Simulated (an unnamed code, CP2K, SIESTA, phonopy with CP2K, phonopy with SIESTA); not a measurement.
Consider ZrO2, space group P4_2/nmc.

The structure is tetragonal, space group P4_2/nmc (No. 137). Conventional cell: a = 3.557 Å, b = 3.557 Å, c = 5.111 Å, α = 90.00°, β = 90.00°, γ = 90.00°. Nearest to Zr lie 8 O at 2.07 to 2.32 Å. Nearest to O lie 4 Zr at 2.07 to 2.32 Å. Farther neighbours and most contacts between anions are not listed.

```cif
data_structure
_symmetry_space_group_name_H-M 'P 1'
_symmetry_Int_Tables_number 1
_cell_length_a 3.5574
_cell_length_b 3.5574
_cell_length_c 5.1109
_cell_angle_alpha 90.000
_cell_angle_beta 90.000
_cell_angle_gamma 90.000
_cell_volume 64.68
loop_
_atom_site_label
_atom_site_type_symbol
_atom_site_fract_x
_atom_site_fract_y
_atom_site_fract_z
_atom_site_occupancy
Zr1 Zr 0.00000 0.00000 0.00000 1
Zr2 Zr 0.50000 0.50000 0.50000 1
O3 O 0.00000 0.50000 0.20708 1
O4 O 0.00000 0.50000 0.70708 1
O5 O 0.50000 0.00000 0.29292 1
O6 O 0.50000 0.00000 0.79292 1
```

Level of theory: DFT LDA, scalar-relativistic, plane waves, PAW, in the unnamed code. Settings: cutoff 420 eV, 6×6×4 k-mesh, fixed occupations.

Q: Predict the Born charge (rows field, columns displacement).

Neutrality makes the Born charges add up to zero. The most electronegative element, O, alone carries negative charge. Symmetry leaves 2 kinds of site among the 6 atoms, and equivalent atoms share their principal values. Mean Born charge (rows field, columns displacement): Zr1 5.52, O3 -2.76 e.

Born charge (rows field, columns displacement) (e), principal values of the symmetric part by kind of site:

| atom | atoms with these values | low | middle | high | mean |
| --- | --- | --- | --- | --- | --- |
| Zr1 | 2 | 5.08 | 5.74 | 5.74 | 5.52 |
| O3 | 4 | -3.55 | -2.54 | -2.19 | -2.76 |

In full for Zr1:

```
5.74 0.00 0.00
0.00 5.74 0.00
0.00 0.00 5.08
```

Run time: 27 s on 4 threads of Intel Xeon Platinum 8488C (Sapphire Rapids), shared host (unnamed code, DFPT phonons, LDA, ZrO2, 6 atoms, k-mesh 6×6×4, cutoff 420 eV).

[Host names and launcher messages were left out of these logs when they were recorded.]

[Logs are printed without paths, hosts, clocks, repeated set-up lines and the standing remarks that a program may print on its own settings, such as how far it seeks lower states.]

[Hosts, paths, dates, database ids (printed as entryN), source tags and the programs' standing remarks are cut or masked in the printed files.]
